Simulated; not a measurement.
# How well the gap of AlP (F-43m) can be computed, part 2 of 3

Aim: a best estimate of the quasiparticle gap of AlP (F-43m), with each correction and its cost laid out.

Density functionals, hybrids, G0W0, plane waves, PAW. Known limits of the many-body steps: not at the basis limit; coarse k mesh.

So far. Step 5 (PBE0): The gap stands +1.39 eV against PBE. Step 6 (DDH-PBE0): The gap stands +0.67 eV against PBE; the share of exchange is 0.124, one over an ε∞ of 8.1.

In doubt: masses and optical values from hybrid runs of this build are listed as unsure (step 12), which bears on the screening that GW takes from such a start.

## (7) Dielectric tensor

The response to a uniform field gives ε∞, a yardstick for the screening that GW builds on its mesh.

This step: dielectric response by perturbation theory, PBE, plane waves, PAW; PAW set soft_1.

input.yaml reads:

```yaml
crystal:
  lattice:
    - [0.0, 2.736483713, 2.736483713]
    - [2.736483713, 0.0, 2.736483713]
    - [2.736483713, 2.736483713, 0.0]
  atoms:
    - { symbol: Al, position: [0.0, 0.0, 0.0] }
    - { symbol: P, position: [0.75, 0.75, 0.75] }
kpoints:
  mp_grid: { grid: [6, 6, 6] }
hamiltonian:
  xc: pbe
  pseudopotentials: { kind: paw, paw: { folder: soft_1 } }
scf:
  occupations: { method: fixed }
dielectric: {}
```

Run with:

```sh
$ dft run input.yaml --threads 3 --pin off --max-ram 92160MiB --backend cuda --events-out ev --progress --plain --runs-dir out --devices 1 --max-vram 13GiB
```

Numbers of over 12 decimals in the logs are rounded to 6 here.

What it wrote:

```text
GPUs: using 1 of 1 available (devices: 1).
[...]
GPU FFT provider: cuFFT
GPU libraries: cuBLAS 13.8.2, cuFFT 12.4.0, cuSOLVER 12.3.4
Crystal: 2 atoms, lattice volume = 40.983 Å³
Basis set: ecut = 420 eV, 821 PW (Γ), exchange–correlation on 54×54×54 points (8 copies of the dense FFT grid, shifted against one another)
Bands: 8, of which v1, the nominal top of the filled ones, is band 4 counted from 1 (3 counted from 0)
Symmetry: 24 space group operations
k-points: 46 of 216 (irreducible under 4 space group operations, time reversal used)
[...]
GPU buffer pool allocated for 19683 grid points (all kernels)
[...]
SCF iter   1: F=—  HF=-1294.709824 eV  |F-HF|=—  |Δ(HF+E_count)|=         —  Δρ=4.45e-2  dr2=1.06e0  ethr=3.10e-3  ⟨swp⟩=5.2  Hψ=2722  notcnv=0  defer=84
[...]
SCF iter   8: F=-1294.433541 eV  HF=-1294.433541 eV  |F-HF|=9.09e-13  |Δ(HF+E_count)|=  8.07e-11  Δρ=7.19e-8  dr2=1.70e-12  ethr=1.25e-12  ⟨swp⟩=6.4  Hψ=2463  notcnv=0
SCF 1 converged in 8 iterations: F = -1294.433541 eV  dr2 = 1.70e-12
[...]
the response reads at least the filled bands of the reference SCF and the lowest empty band at each k-point, and that SCF's band table does not vouch for those bands. The notice of the band table in this run's record says why
[...]
DFPT response loops at Γ: preconditioner auto → none (the input reference at scf.mixing.eps_inf says where Resta's filter doesn't serve); β = 0.50; Broyden in place of MSR1
── the response to a field inside a basis, on 6×6×6 k-points: an SCF that follows is theirs, and a resumed run solves both again ──
[...]
GPU FFT provider: cuFFT
GPU libraries: cuBLAS 13.8.2, cuFFT 12.4.0, cuSOLVER 12.3.4
Bands: 5, of which v1, the nominal top of the filled ones, is band 4 counted from 1 (3 counted from 0)
k-points: 28 of 216 (irreducible under 6 space group operations, time reversal used)
[...]
GPU buffer pool allocated for 19683 grid points (all kernels)
GPU transforms: band sums: pruned to the plane-wave sphere, on 25×25×25
Eigensolver: Dense (28 Hₖ)
[...]
SCF 1 converged in 4 iterations: F = -1294.441572 eV  dr2 = 2.76e-9
[...]
SCF converged after 8 iterations
Free energy (F): -1294.433541 eV
[...]
Internal energy: -1294.433541 eV  (E = F + TS)
E sigma→0 (E₀):  -1294.433541 eV
Fermi energy:    4.969031 eV
[...]
--- Band table (eV; the first three rows and the last of 46) ---
[...]
--- Dielectric response (ions clamped): 3 representative field directions + reference, inside a basis on a mesh of 216 k-points (Σ response iterations 12) ---
  ε∞ (high-frequency dielectric tensor):
        8.089873     0.000000     0.000000
        0.000000     8.089873     0.000000
        0.000000     0.000000     8.089873
  Born effective charges Z* (e; rows j = field, columns β = displacement):
    site 0:
         2.23370    0.00000    0.00000
        -0.00000    2.23370    0.00000
         0.00000    0.00000    2.23370
    site 1:
        -2.23370   -0.00000   -0.00000
         0.00000   -2.23370   -0.00000
        -0.00000   -0.00000   -2.23370
  Z* charge neutrality: 1.536e-3 e pre-enforcement
  solved inside a basis spanned on kpoints, on 6×6×6 k-points, its susceptibility summed on 10×10×10: ε∞ is read to err by 2.6e-2, Z* by 1.1e-2 e (field_mesh: kpoints solves on kpoints); Z* is corrected for what the basis lacks
```

Elapsed: 16 s, on 1 × NVIDIA H100 80GB HBM3 (shared by 6 runs) with 3 threads of AMD EPYC 7R13 (Zen 3), shared host; peak memory 0.95 GiB.

This step gave:

| Quantity | Value |
| --- | --- |
| stated error of ε∞ | 0.026 |

One over ε∞ averages 0.12, well under the quarter of exact exchange in PBE0, which by this rule of thumb may open the gap too far.

High-frequency dielectric tensor:

```
8.09 0.00 0.00
0.00 8.09 0.00
0.00 0.00 8.09
```

## (8) G0W0, 6×6×6 mesh, 43 empty bands, screening to 60 eV, PAW set soft_1 files

G0W0 replaces the xc potential by the self-energy, built once from these orbitals. Only a window of levels is corrected, while the sums run over the empty bands that the input names. This step takes PAW set soft_1 files.

This step: G0W0 on PBE, plane waves, PAW; PAW set soft_1.

input.yaml, as its differences from that of step 7:

```diff
@@ -15,2 +15,7 @@
   occupations: { method: fixed }
-dielectric: {}
+gw:
+  n_empty_bands: 43
+  ecut_chi: 60
+  qp_bands: [v2, c2]
+  qp_kpoints: band_edges
+  screening: { model: contour_deformation }
```

What it wrote:

```text
GPUs: using 1 of 1 available (devices: 1).
[...]
GPU FFT provider: cuFFT
GPU libraries: cuBLAS 13.8.2, cuFFT 12.4.0, cuSOLVER 12.3.4
Crystal: 2 atoms, lattice volume = 40.983 Å³
Basis set: ecut = 420 eV, 821 PW (Γ)
Bands: 8, of which v1, the nominal top of the filled ones, is band 4 counted from 1 (3 counted from 0)
Symmetry: 24 space group operations
[...]
k-points: 16 of 216 (time reversal used)
[...]
1     6      9.9496    -6.3186    -4.3044   -11.2008  0.7636    10.5331    10.5275  root
[...]
12     3      2.8844   -15.6099     2.4602   -12.6954  0.7449     2.4267     2.4301  root
    12     4      2.8844   -15.6099     2.4602   -12.6954  0.7449     2.4267     2.4301  root
    12     5      6.5613    -5.3173    -3.4845    -9.0374  0.7919     6.7974     6.7969  root
    12     6      7.4389    -6.1548    -3.6017   -10.1658  0.7881     7.8499     7.8482  root
[key lines of the parts left out:]
SCF converged after 6 iterations
Free energy (F): -1294.433554 eV
Fermi energy:    4.968858 eV
```

The job ended after 9.4 s (1 × NVIDIA H100 80GB HBM3 (shared by 6 runs) with 3 threads; peak memory 0.97 GiB).

Numbers from this step:

| Quantity | Value |
| --- | --- |
| bands summed | 47 |
| RPA ε∞ on this mesh (eigenvalues) | 8.382, 8.382, 8.382 |
| plane waves in the screening matrix | 51 |
| G0W0 gap on the mesh | 2.098 eV |
| k of the valence top | 0, 0, 0 |
| k of the conduction bottom | 0, -0.5, -0.5 |
| starting gap on the mesh | 1.592 eV |
| least direct G0W0 gap on the computed points | 4.097 eV |

The gap on the mesh goes from 1.59 eV to 2.10 eV, a correction of +0.51 eV. Between the two edge states, bare exchange in place of the xc potential would open the gap by 5.74 eV, and correlation takes back 5.23 eV.

## (9) G0W0, 6×6×6 mesh, 122 empty bands, screening to 120 eV, PAW set soft_1 files

Another rung: the empty bands reach about as high as the screening cutoff, so the two stay in balance.

input.yaml, as its differences from that of step 8:

```diff
@@ -16,4 +16,4 @@
 gw:
-  n_empty_bands: 43
-  ecut_chi: 60
+  n_empty_bands: 122
+  ecut_chi: 120
   qp_bands: [v2, c2]
```

What it wrote:

```text
GPUs: using 1 of 1 available (devices: 1).
[...]
GPU FFT provider: cuFFT
GPU libraries: cuBLAS 13.8.2, cuFFT 12.4.0, cuSOLVER 12.3.4
Crystal: 2 atoms, lattice volume = 40.983 Å³
Basis set: ecut = 420 eV, 821 PW (Γ)
Bands: 8, of which v1, the nominal top of the filled ones, is band 4 counted from 1 (3 counted from 0)
Symmetry: 24 space group operations
[...]
k-points: 16 of 216 (time reversal used)
[...]
1     6      9.9496    -6.3186    -4.5357   -11.2008  0.7614    10.2982    10.2962  root
[...]
12     3      2.8844   -15.6099     2.1807   -12.6954  0.7418     2.1414     2.1506  root
    12     4      2.8844   -15.6099     2.1807   -12.6954  0.7418     2.1414     2.1506  root
    12     5      6.5613    -5.3173    -3.6410    -9.0374  0.7906     6.6404     6.6403  root
    12     6      7.4389    -6.1548    -3.7910   -10.1658  0.7864     7.6594     7.6589  root
[key lines of the parts left out:]
SCF converged after 6 iterations
Free energy (F): -1294.433554 eV
Fermi energy:    4.968858 eV
```

Run time: 18 s. Hardware: 1 × NVIDIA H100 80GB HBM3 (shared by 6 runs) with 3 threads; peak memory 1 GiB; 14 s of CPU time.

This step gave:

```
bands summed                                 : 126
RPA ε∞ on this mesh (eigenvalues)            : 8.327, 8.327, 8.327
plane waves in the screening matrix          : 113
G0W0 gap on the mesh                         : 2.306 eV
k of the valence top                         : 0, 0, 0
k of the conduction bottom                   : 0, -0.5, -0.5
starting gap on the mesh                     : 1.592 eV
least direct G0W0 gap on the computed points : 4.200 eV
```

Against the run with 6×6×6 mesh, 43 empty bands, screening to 60 eV, PAW set soft_1 files, the gap moves by +0.21 eV.

## (10) G0W0, 6×6×6 mesh, 263 empty bands, screening to 200 eV, PAW set soft_1 files

input.yaml, as its differences from that of step 9:

```diff
@@ -16,4 +16,4 @@
 gw:
-  n_empty_bands: 122
-  ecut_chi: 120
+  n_empty_bands: 263
+  ecut_chi: 200.0
   qp_bands: [v2, c2]
```

What it wrote:

```text
GPUs: using 1 of 1 available (devices: 1).
[...]
GPU FFT provider: cuFFT
GPU libraries: cuBLAS 13.8.2, cuFFT 12.4.0, cuSOLVER 12.3.4
Crystal: 2 atoms, lattice volume = 40.983 Å³
Basis set: ecut = 420 eV, 821 PW (Γ)
Bands: 8, of which v1, the nominal top of the filled ones, is band 4 counted from 1 (3 counted from 0)
Symmetry: 24 space group operations
[...]
k-points: 16 of 216 (time reversal used)
[...]
GPU buffer pool allocated for 19683 grid points (all kernels)
[...]
SCF iter   1: F=—  HF=-1294.709887 eV  |F-HF|=—  |Δ(HF+E_count)|=         —  Δρ=4.45e-2  dr2=1.06e0  ethr=3.10e-3  ⟨swp⟩=5.2  Hψ=950  notcnv=0  defer=27
[...]
SCF iter   6: F=-1294.433554 eV  HF=-1294.433554 eV  |F-HF|=1.57e-8  |Δ(HF+E_count)|=   1.44e-6  Δρ=7.58e-6  dr2=4.19e-8  ethr=1.25e-9  ⟨swp⟩=7.1  Hψ=900  notcnv=0
SCF 1 converged in 6 iterations: F = -1294.433554 eV  dr2 = 4.19e-8
[...]
G₀W₀ screening: q 1/16
[... further progress lines ...]
[...]
SCF converged after 6 iterations
Free energy (F): -1294.433554 eV
[...]
Internal energy: -1294.433554 eV  (E = F + TS)
E sigma→0 (E₀):  -1294.433554 eV
Fermi energy:    4.968858 eV
[...]
--- Band table (eV; the first three rows and the last of 16) ---
[...]
0     3      4.9689   -15.8228     1.2469   -13.8078  0.7605     4.1945     4.2008  root
     0     4      4.9689   -15.8228     1.2469   -13.8078  0.7605     4.1945     4.2008  root
     0     5      8.2158    -8.6122    -4.2803   -13.1066  0.7757     8.4304     8.4299  root
     0     6      9.5195    -6.3581    -4.4640   -11.0929  0.7669     9.7913     9.7903  root
     1     3      4.7288   -15.7540     1.3205   -13.6615  0.7591     3.9502     3.9568  root
     1     4      4.7288   -15.7540     1.3205   -13.6615  0.7591     3.9502     3.9568  root
     1     5      8.5645    -7.5207    -4.2714   -12.0251  0.7745     8.7983     8.7976  root
     1     6      9.9496    -6.3186    -4.6132   -11.2008  0.7611    10.2198    10.2187  root
     2     3      4.3604   -15.7920     1.4763   -13.5285  0.7562     3.5659     3.5733  root
     2     4      4.3604   -15.7920     1.4763   -13.5285  0.7562     3.5659     3.5733  root
     2     5      7.9971    -7.3840    -4.0879   -11.6851  0.7794     8.2108     8.2103  root
     2     6     10.0045    -5.7065    -4.6095   -10.5591  0.7634    10.2485    10.2476  root
     3     3      4.2117   -15.8420     1.5460   -13.5010  0.7549     3.4089     3.4167  root
     3     4      4.2117   -15.8420     1.5460   -13.5010  0.7549     3.4089     3.4167  root
     3     5      7.7588    -7.4525    -4.0198   -11.6782  0.7808     7.9651     7.9647  root
     3     6      9.7797    -5.4754    -4.5282   -10.2328  0.7675    10.0097    10.0089  root
     4     3      4.2311   -15.5239     1.4865   -13.2527  0.7559     3.4389     3.4464  root
     4     4      4.2311   -15.5239     1.4865   -13.2527  0.7559     3.4389     3.4464  root
     4     5      8.5563    -6.2211    -4.1766   -10.6017  0.7767     8.7609     8.7604  root
     4     6      9.6145    -7.8141    -4.5365   -12.5591  0.7634     9.8236     9.8230  root
     6     3      2.9844   -15.3477     1.9175   -12.6378  0.7437     2.1815     2.1920  root
     6     4      3.7810   -15.6524     1.6924   -13.1544  0.7515     2.9666     2.9755  root
     6     5      8.2803    -6.2623    -4.1195   -10.5447  0.7791     8.4435     8.4432  root
     6     6     10.0320    -6.5539    -4.5699   -11.3126  0.7617    10.2214    10.2208  root
[...]
9     3      3.2566   -15.5510     1.9117   -12.8165  0.7460     2.4232     2.4338  root
     9     4      3.2566   -15.5510     1.9117   -12.8165  0.7460     2.4232     2.4338  root
     9     5      7.1949    -5.7320    -3.8290    -9.6500  0.7864     7.2839     7.2838  root
     9     6      8.1565    -5.7777    -4.0664    -9.9979  0.7827     8.3105     8.3101  root
    12     3      2.8844   -15.6099     2.0793   -12.6954  0.7413     2.0370     2.0492  root
    12     4      2.8844   -15.6099     2.0793   -12.6954  0.7413     2.0370     2.0492  root
    12     5      6.5613    -5.3173    -3.6935    -9.0374  0.7904     6.5879     6.5879  root
    12     6      7.4389    -6.1548    -3.8535   -10.1658  0.7861     7.5967     7.5964  root
```

The job ended after 25 s (1 × NVIDIA H100 80GB HBM3 (shared by 6 runs) with 3 threads; peak memory 1.2 GiB; 31 s of CPU time).

Numbers from this step:

| Property | Result |
| --- | --- |
| bands summed | 267 |
| RPA ε∞ on this mesh (eigenvalues) | 8.327, 8.327, 8.327 |
| plane waves in the screening matrix | 259 |
| q-points in the mesh | 216 |
| G0W0 gap on the mesh | 2.387 eV |
| k of the valence top | 0, 0, 0 |
| k of the conduction bottom | 0, -0.5, -0.5 |
| starting gap on the mesh | 1.592 eV |
| Z at the valence top | 0.7605 |
| Z at the conduction bottom | 0.7904 |
| least direct G0W0 gap on the computed points | 4.229 eV |

Against the run with 6×6×6 mesh, 122 empty bands, screening to 120 eV, PAW set soft_1 files, the gap moves by +0.08 eV.

Limits: finite bands, cutoff and mesh. v1 is the top filled band, c1 the lowest empty one. The levels before and after the correction (eV, zero at the valence-band top of each column):

```
           conduction bottom  valence top
Kohn-Sham               1.59         0.00
     G0W0               2.39         0.00
```

```
                         level  occupation  energy (eV)
Kohn-Sham              Γ v2-v1           2        0.000
Kohn-Sham                 Γ c1           0        3.247
Kohn-Sham                 Γ c2           0        4.551
Kohn-Sham  (0 -0.5 -0.5) v2-v1           2       -2.084
Kohn-Sham     (0 -0.5 -0.5) c1           0        1.592
Kohn-Sham     (0 -0.5 -0.5) c2           0        2.470
     G0W0              Γ v2-v1           2        0.000
     G0W0                 Γ c1           0        4.229
     G0W0                 Γ c2           0        5.590
     G0W0  (0 -0.5 -0.5) v2-v1           2       -2.152
     G0W0     (0 -0.5 -0.5) c1           0        2.387
     G0W0     (0 -0.5 -0.5) c2           0        3.396
```

How the two edges are built up, in eV (the quasiparticle level is the starting level plus Σx plus Σc less Vxc):

```
      run               edge  start      Σx     Σc     Vxc     Z    QP
 47 bands        valence top   4.97  -15.82   1.75  -13.81  0.77  4.70
 47 bands  conduction bottom   6.56   -5.32  -3.48   -9.04  0.79  6.80
126 bands        valence top   4.97  -15.82   1.38  -13.81  0.76  4.33
126 bands  conduction bottom   6.56   -5.32  -3.64   -9.04  0.79  6.64
267 bands        valence top   4.97  -15.82   1.25  -13.81  0.76  4.20
267 bands  conduction bottom   6.56   -5.32  -3.69   -9.04  0.79  6.59
```

## (11) G0W0@PBE, 4×4×4 mesh, 122 empty bands, screening to 120 eV, PAW set soft_1 files

A second mesh at equal bands and cutoff isolates the sampling error. Bands and cutoff differ from the step before, so it is read against an earlier run that matches them.

input.yaml, as its differences from that of step 10:

```diff
@@ -9,3 +9,3 @@
 kpoints:
-  mp_grid: { grid: [6, 6, 6] }
+  mp_grid: { grid: [4, 4, 4] }
 hamiltonian:
@@ -16,4 +16,4 @@
 gw:
-  n_empty_bands: 263
-  ecut_chi: 200.0
+  n_empty_bands: 122
+  ecut_chi: 120
   qp_bands: [v2, c2]
```

What it wrote:

```text
GPUs: using 1 of 1 available (devices: 1).
[...]
GPU FFT provider: cuFFT
GPU libraries: cuBLAS 13.8.2, cuFFT 12.4.0, cuSOLVER 12.3.4
Crystal: 2 atoms, lattice volume = 40.983 Å³
Basis set: ecut = 420 eV, 821 PW (Γ)
Bands: 8, of which v1, the nominal top of the filled ones, is band 4 counted from 1 (3 counted from 0)
Symmetry: 24 space group operations
[...]
k-points: 8 of 64 (time reversal used)
[...]
1     6     10.1172    -5.9864    -4.6498   -10.9508  0.7615    10.4335    10.4319  root
[...]
6     3      2.9103   -15.7255     2.2991   -12.6894  0.7436     2.1645     2.1735  root
     6     4      2.9103   -15.7255     2.2991   -12.6894  0.7436     2.1645     2.1735  root
     6     5      6.5740    -5.1774    -3.7872    -9.0179  0.7898     6.6272     6.6272  root
     6     6      7.4545    -6.0240    -3.9272   -10.1495  0.7857     7.6533     7.6529  root
[key lines of the parts left out:]
SCF converged after 6 iterations
Free energy (F): -1294.346462 eV
Fermi energy:    5.002941 eV
```

Elapsed: 13 s, on 1 × NVIDIA H100 80GB HBM3 (shared by 6 runs) with 3 threads; peak memory 1 GiB; 6.7 s of CPU time.

Numbers from this step:

```
bands summed                                 : 126
RPA ε∞ on this mesh (eigenvalues)            : 10.81, 10.81, 10.81
plane waves in the screening matrix          : 113
G0W0 gap on the mesh                         : 2.261 eV
k of the valence top                         : 0, 0, 0
k of the conduction bottom                   : 0, -0.5, -0.5
starting gap on the mesh                     : 1.571 eV
least direct G0W0 gap on the computed points : 4.187 eV
```

Against the run with 6×6×6 mesh, 122 empty bands, screening to 120 eV, PAW set soft_1 files, the gap moves by −0.04 eV, while the start moved by −0.02 eV.

## (12) G0W0@HSE06, 6×6×6 mesh, 122 empty bands, screening to 120 eV, PAW set soft_1 files

One-shot GW remembers its start. Another functional's orbitals and levels show by how much.

This step: G0W0 on HSE06, plane waves, PAW; PAW set soft_1.

input.yaml, as its differences from that of step 11:

```diff
@@ -9,5 +9,5 @@
 kpoints:
-  mp_grid: { grid: [4, 4, 4] }
+  mp_grid: { grid: [6, 6, 6] }
 hamiltonian:
-  xc: pbe
+  xc: hse06
   pseudopotentials: { kind: paw, paw: { folder: soft_1 } }
```

What it wrote:

```text
GPUs: using 1 of 1 available (devices: 1).
[...]
GPU FFT provider: cuFFT
GPU libraries: cuBLAS 13.8.2, cuFFT 12.4.0, cuSOLVER 12.3.4
Crystal: 2 atoms, lattice volume = 40.983 Å³
Basis set: ecut = 420 eV, 821 PW (Γ)
Bands: 8, of which v1, the nominal top of the filled ones, is band 4 counted from 1 (3 counted from 0)
Symmetry: 24 space group operations
[...]
k-points: 16 of 216 (time reversal used)
[...]
1     5      9.0050    -7.2724    -4.0162   -11.3969  0.7984     9.1134     9.1133  root
     1     6     10.4518    -6.1907    -4.2905   -10.5835  0.7872    10.5542    10.5540  root
[...]
12     3      2.1985   -15.6424     1.9745   -13.3555  0.7692     1.8849     1.8861  root
    12     4      2.1985   -15.6424     1.9745   -13.3555  0.7692     1.8849     1.8861  root
    12     5      6.7727    -5.1677    -3.5400    -8.7242  0.8124     6.7893     6.7893  root
    12     6      7.7376    -5.9991    -3.6525    -9.7477  0.8089     7.8338     7.8337  root
[key lines of the parts left out:]
Free energy (F): -1295.445653 eV
Fermi energy:    4.492730 eV
```

The job ended after 33 s (1 × NVIDIA H100 80GB HBM3 (shared by 6 runs) with 3 threads; peak memory 1.2 GiB).

Numbers from this step:

* bands summed: 126
* RPA ε∞ on this mesh (eigenvalues): 6.517, 6.517, 6.517
* plane waves in the screening matrix: 113
* G0W0 gap on the mesh: 2.635 eV
* k of the valence top: 0, 0, 0
* k of the conduction bottom: 0, -0.5, -0.5
* starting gap on the mesh: 2.280 eV
* least direct G0W0 gap on the computed points: 4.621 eV

Against the run with 6×6×6 mesh, 122 empty bands, screening to 120 eV, PAW set soft_1 files on PBE, the gap moves by +0.33 eV, while the start moved by +0.69 eV.

[end of part 2 of 3]

[Paths, hosts, dates, memory and timing lines, banners, echoed tables and standing remarks are left out of the program output.]

[Logs are printed without paths, hosts, clocks, repeated set-up lines and the standing remarks that a program may print on its own settings, such as how far it seeks lower states.]

[Runs of the session that timed out or met a known fault of the program may be left out.]

[Cells called generated may have been cut or substituted from an entry of the Crystallography Open Database or the Materials Project.]

[Hosts, paths, dates, database ids (printed as entryN), source tags and the programs' standing remarks are cut or masked in the printed files.]
